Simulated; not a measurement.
**CaO (Lime, Fm-3m): modes against uniaxial strain along [110]**

Wanted: the shifts of the zone-centre modes of CaO (Lime, Fm-3m) with strain.

Calculated with an electronic-structure code; DFT PBE, scalar-relativistic, plane waves, PAW; PAW set soft_1.

This is a report of a sequence of runs, with most program output left out.

## Step 1: Starting point

Symmetry: Fm-3m, No. 225, cubic system. Conventional cell: a = 4.813 Å, b = 4.813 Å, c = 4.813 Å, α = 90.00°, β = 90.00°, γ = 90.00°. O has 6 Ca at 2.41 Å nearest. Nearest to Ca lie 6 O at 2.41 Å. Farther neighbours and most contacts between anions are not listed.

## Step 2: Relaxation

The cell and atoms are relaxed, since residual forces and stress would shift the frequencies.

Contents of input.yaml:

```yaml
crystal:
  lattice:
    - [0.0, 2.4065, 2.4065]
    - [2.4065, 0.0, 2.4065]
    - [2.4065, 2.4065, 0.0]
  atoms:
    - { symbol: O, position: [0.5, 0.5, 0.5] }
    - { symbol: Ca, position: [0.0, 0.0, 0.0] }
kpoints:
  mp_grid: { grid: [8, 8, 8] }
hamiltonian:
  xc: pbe
  pseudopotentials: { kind: paw, paw: { folder: soft_1 } }
scf:
  occupations: { method: gaussian, width: 0.02 }
output:
  forces: true
  stress: true
  eigenvalues: true
  write_density: true
  write_potential: true
  elf: true
  volumetric_format: npy
relax:
  adjacent_minimum: "off"
  f_tol: 0.005
  max_steps: 80
  cell: { stress_tol: 0.05 }
```

The run is started by

```
> dft run input.yaml --threads 4 --pin off --max-ram 10240MiB --backend cpu --events-out ev --progress --plain --runs-dir out
```

It took 1.3 s on 4 threads of Arm Neoverse V1, shared host; peak memory 0.28 GiB.

Step by step:

| step | energy less that of the first step (eV) | largest force component (eV/Å) | pressure (GPa) | volume (Å³) |
| --- | --- | --- | --- | --- |
| 1 | 0.0000 | 0.0000 | 1.19 | 27.87 |
| 2 | -0.0006 | 0.0000 | -0.22 | 28.23 |
| 3 | -0.0007 | 0.0000 | 0.00 | 28.17 |
| 4* | -0.0011 | 0.0000 | 0.03 | 28.17 |

Relaxation steps marked * repeat the geometry before them on a plane-wave basis chosen anew for their cell, so energy and pressure can jump there.

The run keeps the 48 symmetry operations that it works with, so distortions that break them were not tested.

| conventional cell, symmetrised | before | after | change |
| --- | --- | --- | --- |
| a (Å) | 4.813 | 4.830 | +0.4 % |
| b (Å) | 4.813 | 4.830 | +0.4 % |
| c (Å) | 4.813 | 4.830 | +0.4 % |
| volume (Å³/atom) | 13.94 | 14.09 | +1.1 % |

Final coordinates:

```xyz
2
Lattice="0.0000 2.4151 2.4151 2.4151 0.0000 2.4151 2.4151 2.4151 0.0000" Properties=species:S:1:pos:R:3 pbc="T T T"
O     2.4151    2.4151    2.4151
Ca    0.0000    0.0000    0.0000
```

This step gave:

| Property | Result |
| --- | --- |
| pressure | 0.02937 GPa |
| gap on the k-mesh | 3.658 eV |
| volume per atom | 14.09 Å³ |

Electrostatic potential energy in the ac plane of the conventional cell at fractional y = 0.000, with atoms of O and Ca within 0.2 Å of it. With pseudopotentials it is smooth inside the atoms' cores, unlike the true potential.

Ten even steps from '0' (-56 eV) to '9' (11 eV), each cell a mean:
```
02699743599840
35899976899874
88999999999988
99999999999999
89999866789999
47998521479985
24898300169963
35998400269974
68998743589997
99999888899999
99999999999999
67899998999986
14799854799852
01699632489830
```
Columns run along a (4.8 Å; values clipped at the 3rd and 97th percentile), rows up along c (4.8 Å), edges of the conventional cell, whose origin can differ from the input's. Atoms in or near the plane, at fractional coordinates: O at (0.50, 0.00), O at (0.00, 0.50), Ca at (0.00, 0.00), Ca at (0.50, 0.50).

Valence density in the ac plane of the conventional cell at fractional y = 0.000, with atoms of O and Ca within 0.2 Å of it. It is the smooth field of the valence electrons, not physical close to the nuclei.

Ten even steps from '0' (0.1 e/Å³) to '9' (7.5 e/Å³), each cell a mean:
```
74100267300026
32000022100012
00000000000000
00000000000000
10000011000000
42000245300013
94100378510027
73000267410026
21000123200002
00000000000000
00000000000000
10000001000001
53000134200024
85100279410037
```
Columns run along a (4.8 Å), rows up along c (4.8 Å), edges of the conventional cell, whose origin can differ from the input's. Atoms in or near the plane, at fractional coordinates: O at (0.50, 0.00), O at (0.00, 0.50), Ca at (0.00, 0.00), Ca at (0.50, 0.50).

ELF in the ac plane of the conventional cell at fractional y = 0.000, with atoms of O and Ca within 0.2 Å of it. It is the smooth field of the valence electrons, not physical close to the nuclei.

Ten even steps from '_' (0.05) to '@' (0.84), each cell a mean:
```
@@@@##..++@@####@@%%::--@@@@
@@%%--__==%%@@@@@@**....**@@
==::____::==++++++--____..--
::::..______......______..::
%%##++..__--####++..__--**%%
%%@@##::::%%@@@@@@++..++@@@@
++%%%%::==@@@@@@@@##..++@@##
##@@%%::--@@@@@@@@##..++@@##
@@@@**....**@@@@%%--__==%%@@
++++--____..--==::____::==++
....______..::::::..______..
##++..__--**%%%%##++..__--##
@@@@++..++@@@@%%@@##::::%%@@
@@@@##..++@@##++%%%%::==@@@@
```
Columns run along a (4.8 Å), rows up along c (4.8 Å), edges of the conventional cell, whose origin can differ from the input's. Atoms in or near the plane, at fractional coordinates: O at (0.50, 0.00), O at (0.00, 0.50), Ca at (0.00, 0.00), Ca at (0.50, 0.50).

In this step the volume went from 13.94 to 14.09 Å³/atom.

## Step 3: Tight relaxation

Phonons need small forces and stress, so the relaxation is finished with tight tolerances on 8×8×8 k points.

input.yaml, the sections that differ from step 2:

```yaml
crystal:
  lattice:
    - [0.0, 2.4151388994, 2.4151388994]
    - [2.4151388994, 0.0, 2.4151388994]
    - [2.4151388994, 2.4151388994, 0.0]
  atoms:
    - { symbol: O, position: [0.5, 0.5, 0.5] }
    - { symbol: Ca, position: [0.0, 0.0, 0.0] }
scf:
  occupations: { method: fixed }
relax:
  adjacent_minimum: "off"
  f_tol: 0.001
  max_steps: 60
  cell: { stress_tol: 0.01 }
# kpoints, hamiltonian, output: as in step 2
```

The job ended after 0.95 s (4 threads; peak memory 0.27 GiB).

Little changed from the start: no atom moved by 0.005 Å and no cell edge by 0.1 %.

This step gave:

```yaml
pressure: -0.005299 GPa
```

Electrostatic potential energy in the ac plane of the conventional cell at fractional y = 0.000, with atoms of O and Ca within 0.2 Å of it. With pseudopotentials it is smooth inside the atoms' cores, unlike the true potential.

Ten even steps from '0' (-56 eV) to '9' (11 eV), each cell a mean:
```
02699743599840
35899976899874
88999999999988
99999999999999
89999866789999
47998521479985
24898300169963
35998400269974
68998743589997
99999888899999
99999999999999
67899998999986
14799854799852
01699632489830
```
Columns run along a (4.8 Å; values clipped at the 3rd and 97th percentile), rows up along c (4.8 Å), edges of the conventional cell, whose origin can differ from the input's. Atoms in or near the plane, at fractional coordinates: O at (0.50, 0.00), O at (0.00, 0.50), Ca at (0.00, 0.00), Ca at (0.50, 0.50).

ELF in the ac plane of the conventional cell at fractional y = 0.000, with atoms of O and Ca within 0.2 Å of it. It is the smooth field of the valence electrons, not physical close to the nuclei.

Ten even steps from '_' (0.05) to '@' (0.84), each cell a mean:
```
@@@@##..++@@####@@%%::--@@@@
@@%%--__==%%@@@@@@**....**@@
==::____::==++++++--____..--
::::..______......______..::
%%##++..__--####++..__--**%%
%%@@##::::%%@@@@@@++..++@@@@
++%%%%::==@@@@@@@@##..++@@##
##@@%%::--@@@@@@@@##..++@@##
@@@@**....**@@@@%%--__==%%@@
++++--____..--==::____::==++
....______..::::::..______..
##++..__--**%%%%##++..__--##
@@@@++..++@@@@%%@@##::::%%@@
@@@@##..++@@##++%%%%::==@@@@
```
Columns run along a (4.8 Å), rows up along c (4.8 Å), edges of the conventional cell, whose origin can differ from the input's. Atoms in or near the plane, at fractional coordinates: O at (0.50, 0.00), O at (0.00, 0.50), Ca at (0.00, 0.00), Ca at (0.50, 0.50).

Valence density in the ac plane of the conventional cell at fractional y = 0.000, with atoms of O and Ca within 0.2 Å of it. It is the smooth field of the valence electrons, not physical close to the nuclei.

Ten even steps from '_' (0.1 e/Å³) to '@' (7.5 e/Å³), each cell a mean:
```
##==..____::**##--______::**
--::________::::..______..::
____________________________
____________________________
..__________....____________
==::______::==++--______..--
@@==..____--##%%++..____::##
##--______::**##==..____::**
::..______..::--::________::
____________________________
____________________________
..____________..__________..
++--______..--==::______::==
%%++..____::##@@==..____--##
```
Columns run along a (4.8 Å), rows up along c (4.8 Å), edges of the conventional cell, whose origin can differ from the input's. Atoms in or near the plane, at fractional coordinates: O at (0.50, 0.00), O at (0.00, 0.50), Ca at (0.00, 0.00), Ca at (0.50, 0.50).

The forces vanish by symmetry and the pressure is -0.005 GPa, within the tolerances set. The cell now holds 14.09 Å³/atom.

## Step 4: Modes at rest

The modes at rest are the reference of the series, and the response to a field gives the dielectric tensor and the Born charges.

input.yaml, the sections that differ from step 3:

```yaml
crystal:
  lattice:
    - [0.0, 2.4154025233, 2.4154025233]
    - [2.4154025233, 0.0, 2.4154025233]
    - [2.4154025233, 2.4154025233, 0.0]
  atoms:
    - { symbol: O, position: [0.5, 0.5, 0.5] }
    - { symbol: Ca, position: [0.0, 0.0, 0.0] }
output:
  eigenvalues: true
phonons:
  method: dfpt
  dielectric: true
  rigid_motions: translations
# kpoints, hamiltonian, scf: as in step 3
# relax: removed
```

The job ended after 7.4 s (4 threads; peak memory 0.38 GiB).

Numbers from this step:

```
sum-rule residual before enforcement                    : 4.78e-4 eV/Å²
miss of the charge sum rule                             : 8.57e-4 e
estimated error of the dielectric tensor                : 0.008904
estimated error of the Born charges                     : 0.01104 e
point group                                             : m-3m
highest optical mode at the zone centre (no LO-TO term) : 255.1 cm⁻¹
lowest optical zone-centre mode                         : 255.1 cm⁻¹
mean high-frequency dielectric constant                 : 3.787
largest Born charge (third of the trace)                : -2.352 e
mean static dielectric constant                         : 16.76
top of the zone-centre spectrum with the field          : 536.7 cm⁻¹
```

Without the LO-TO term. Patterns of degenerate modes are one choice out of their space. Modes at Γ, with each element's share of the kinetic energy:

| mode | frequency (cm⁻¹) | symmetry | O % | Ca % |
| --- | --- | --- | --- | --- |
| 1 | 0.0 | acoustic | 29 | 71 |
| 2 | 0.0 | acoustic | 29 | 71 |
| 3 | 0.0 | acoustic | 29 | 71 |
| 4 | 255.1 | T1u | 71 | 29 |
| 5 | 255.1 | T1u | 71 | 29 |
| 6 | 255.1 | T1u | 71 | 29 |

Displacements in mode 5 (255.1 cm⁻¹), the largest set to 1:
```
O1   0.00  0.14  1.00
Ca2  0.00 -0.05 -0.40
```

Optical modes at the zone centre, without and with the macroscopic field of the longitudinal modes; each column is sorted by frequency, so a row need not hold one and the same mode. Modes with and without the field, by row:

| rank among optical modes | no field (cm⁻¹) | q along (1, 0, 0) (cm⁻¹) |
| --- | --- | --- |
| 1 | 255.1 | 255.1 |
| 2 | 255.1 | 255.1 |
| 3 | 255.1 | 536.7 |

Born charge (rows field, columns displacement) (e), principal values of the symmetric part by kind of site:

| atom | atoms with these values | low | middle | high | mean |
| --- | --- | --- | --- | --- | --- |
| O1 | 1 | -2.35 | -2.35 | -2.35 | -2.35 |
| Ca2 | 1 | 2.35 | 2.35 | 2.35 | 2.35 |

In full for O1:

```
-2.35  0.00  0.00
 0.00 -2.35  0.00
 0.00  0.00 -2.35
```

High-frequency dielectric tensor:

```
3.79 0.00 0.00
0.00 3.79 0.00
0.00 0.00 3.79
```

Static dielectric tensor (ions relaxed, fixed cell):

```
16.76  0.00  0.00
 0.00 16.76  0.00
 0.00  0.00 16.76
```

Transverse modes. Infrared lines, with heights relative to the strongest:

| position (cm⁻¹) | label | relative intensity |
| --- | --- | --- |
| 255 | T1u | 100 |

Before it was imposed, the acoustic sum rule was missed by 4.8e-4 eV/Å² and the charge sum rule by 8.6e-4 e. Small misses are needed for a sound result but don't prove that mesh and cutoff are converged. The lowest optical mode is real, 255 cm⁻¹.

## Step 5: A member of the series: uniaxial strain of +4 % along [110]

The cell takes a uniaxial strain of +4 % along [110]. The strained length and the angles are held, while the rest of the cell and the atoms relax.

input.yaml, the sections that differ from step 4:

```yaml
crystal:
  lattice:
    - [0.0543833159, 2.4576353082, 2.3977825795]
    - [2.4576353082, 0.0543833159, 2.3977825795]
    - [2.5120186241, 2.5120186241, 0.0]
  atoms:
    - { symbol: O, position: [0.5, 0.5, 0.5] }
    - { symbol: Ca, position: [0.0, 0.0, 0.0] }
  conventional_axes: [[0, 0, 1], [1, -1, 0], [1, 1, -1]]
output:
  forces: true
  stress: true
  eigenvalues: true
relax:
  adjacent_minimum: "off"
  f_tol: 0.001
  max_steps: 60
  cell: { stress_tol: 0.01, fix: [a, angles] }
# kpoints, hamiltonian, scf: as in step 4
# phonons: removed
```

Elapsed: 4.3 s, on 4 threads; peak memory 0.31 GiB; 15 s of CPU time.

Relaxation path:

| step | energy less that of the first step (eV) | largest force component (eV/Å) | pressure (GPa) | volume (Å³) |
| --- | --- | --- | --- | --- |
| 1 | 0.0000 | 0.0000 | -2.58 | 28.95 |
| 2 | -0.0003 | 0.0000 | -2.11 | 28.81 |
| 3 | -0.0003 | 0.0000 | -2.20 | 28.84 |
| 4 | -0.0003 | 0.0000 | -2.19 | 28.84 |
| 5* | -0.0002 | 0.0000 | -2.20 | 28.84 |
| 6 | -0.0002 | 0.0000 | -2.19 | 28.84 |
| 7* | -0.0002 | 0.0000 | -2.19 | 28.84 |

Relaxation steps marked * repeat the geometry before them on a plane-wave basis chosen anew for their cell, so energy and pressure can jump there.

The run keeps the 8 symmetry operations that it works with, so distortions that break them were not tested.

| conventional cell, symmetrised | before | after | change |
| --- | --- | --- | --- |
| a (Å) | 3.399 | 3.394 | -0.1 % |
| b (Å) | 3.553 | 3.553 | -0.0 % |
| c (Å) | 4.796 | 4.783 | -0.3 % |
| volume (Å³/atom) | 14.48 | 14.42 | -0.4 % |

Final coordinates:

```xyz
2
Lattice="0.0559 2.4561 2.3916 2.4561 0.0559 2.3916 2.5120 2.5120 0.0000" Properties=species:S:1:pos:R:3 pbc="T T T"
O     2.5120    2.5120    2.3916
Ca    0.0000    0.0000    0.0000
```

Numbers from this step:

| Quantity | Value |
| --- | --- |
| pressure | -2.194 GPa |
| gap on the k-mesh | 3.535 eV |
| volume per atom | 14.42 Å³ |

The forces vanish by symmetry.

The cell shrank by 0.4 % in volume.

## Step 6: Modes of this member: uniaxial strain of +4 % along [110]

The zone-centre modes follow for uniaxial strain of +4 % along [110].

input.yaml, the sections that differ from step 5:

```yaml
crystal:
  lattice:
    - [0.0559361966, 2.4560824275, 2.3915865175]
    - [2.4560824275, 0.0559361966, 2.3915865175]
    - [2.5120186241, 2.5120186241, 0.0]
  atoms:
    - { symbol: O, position: [0.5, 0.5, 0.5] }
    - { symbol: Ca, position: [0.0, 0.0, 0.0] }
output:
  eigenvalues: true
phonons:
  method: dfpt
# kpoints, hamiltonian, scf: as in step 5
# relax: removed
```

Wall time 5.6 s (4 threads); peak memory 0.42 GiB; 21 s of CPU time.

This step gave:

| Property | Result |
| --- | --- |
| sum-rule residual before enforcement | 1.26e-4 eV/Å² |
| point group | mmm |
| highest optical mode at the zone centre (no LO-TO term) | 281.5 cm⁻¹ |
| lowest optical zone-centre mode | 213.3 cm⁻¹ |

Without the LO-TO term. Patterns of degenerate modes are one choice out of their space. Modes at Γ, with each element's share of the kinetic energy:

| mode | frequency (cm⁻¹) | symmetry | O % | Ca % |
| --- | --- | --- | --- | --- |
| 1 | 0.0 | acoustic | 29 | 71 |
| 2 | 0.0 | acoustic | 29 | 71 |
| 3 | 0.0 | acoustic | 29 | 71 |
| 4 | 213.3 | B2u | 71 | 29 |
| 5 | 214.2 | B3u | 71 | 29 |
| 6 | 281.5 | B1u | 71 | 29 |

Displacements in mode 4 (213.3 cm⁻¹), the largest set to 1:
```
O1   1.00  1.00  0.00
Ca2 -0.40 -0.40  0.00
```

Displacements in mode 6 (281.5 cm⁻¹), the largest set to 1:
```
O1   0.00  0.00  1.00
Ca2  0.00  0.00 -0.40
```

Without the LO-TO term the lowest optical mode is real, 213 cm⁻¹, and the highest lies at 281.5 cm⁻¹.

Between step 4 and this run (strain 4 %) the value for the highest optical mode at the zone centre (no LO-TO term) moves from 255 cm⁻¹ to 282 cm⁻¹ (+10 %).

## Step 7: Relaxation of a member: uniaxial strain of -4 % along [110]

The cell takes a uniaxial strain of -4 % along [110]. The strained length and the angles are held, while the rest of the cell and the atoms relax.

input.yaml, the sections that differ from step 6:

```yaml
crystal:
  lattice:
    - [-0.0564794382, 2.3752658606, 2.4306925921]
    - [2.3752658606, -0.0564794382, 2.4306925921]
    - [2.3187864224, 2.3187864224, 0.0]
  atoms:
    - { symbol: O, position: [0.5, 0.5, 0.5] }
    - { symbol: Ca, position: [0.0, 0.0, 0.0] }
  conventional_axes: [[0, 0, 1], [1, -1, 0], [1, 1, -1]]
output:
  forces: true
  stress: true
  eigenvalues: true
relax:
  adjacent_minimum: "off"
  f_tol: 0.001
  max_steps: 60
  cell: { stress_tol: 0.01, fix: [a, angles] }
# kpoints, hamiltonian, scf: as in step 6
# phonons: removed
```

Elapsed: 4.1 s, on 4 threads; peak memory 0.31 GiB.

(Part 1 of 2 ends here.)

[Logs are printed without paths, hosts, clocks, repeated set-up lines and the standing remarks that a program may print on its own settings, such as how far it seeks lower states.]

[Hosts, paths, dates, database ids (printed as entryN), source tags and the programs' standing remarks are cut or masked in the printed files.]
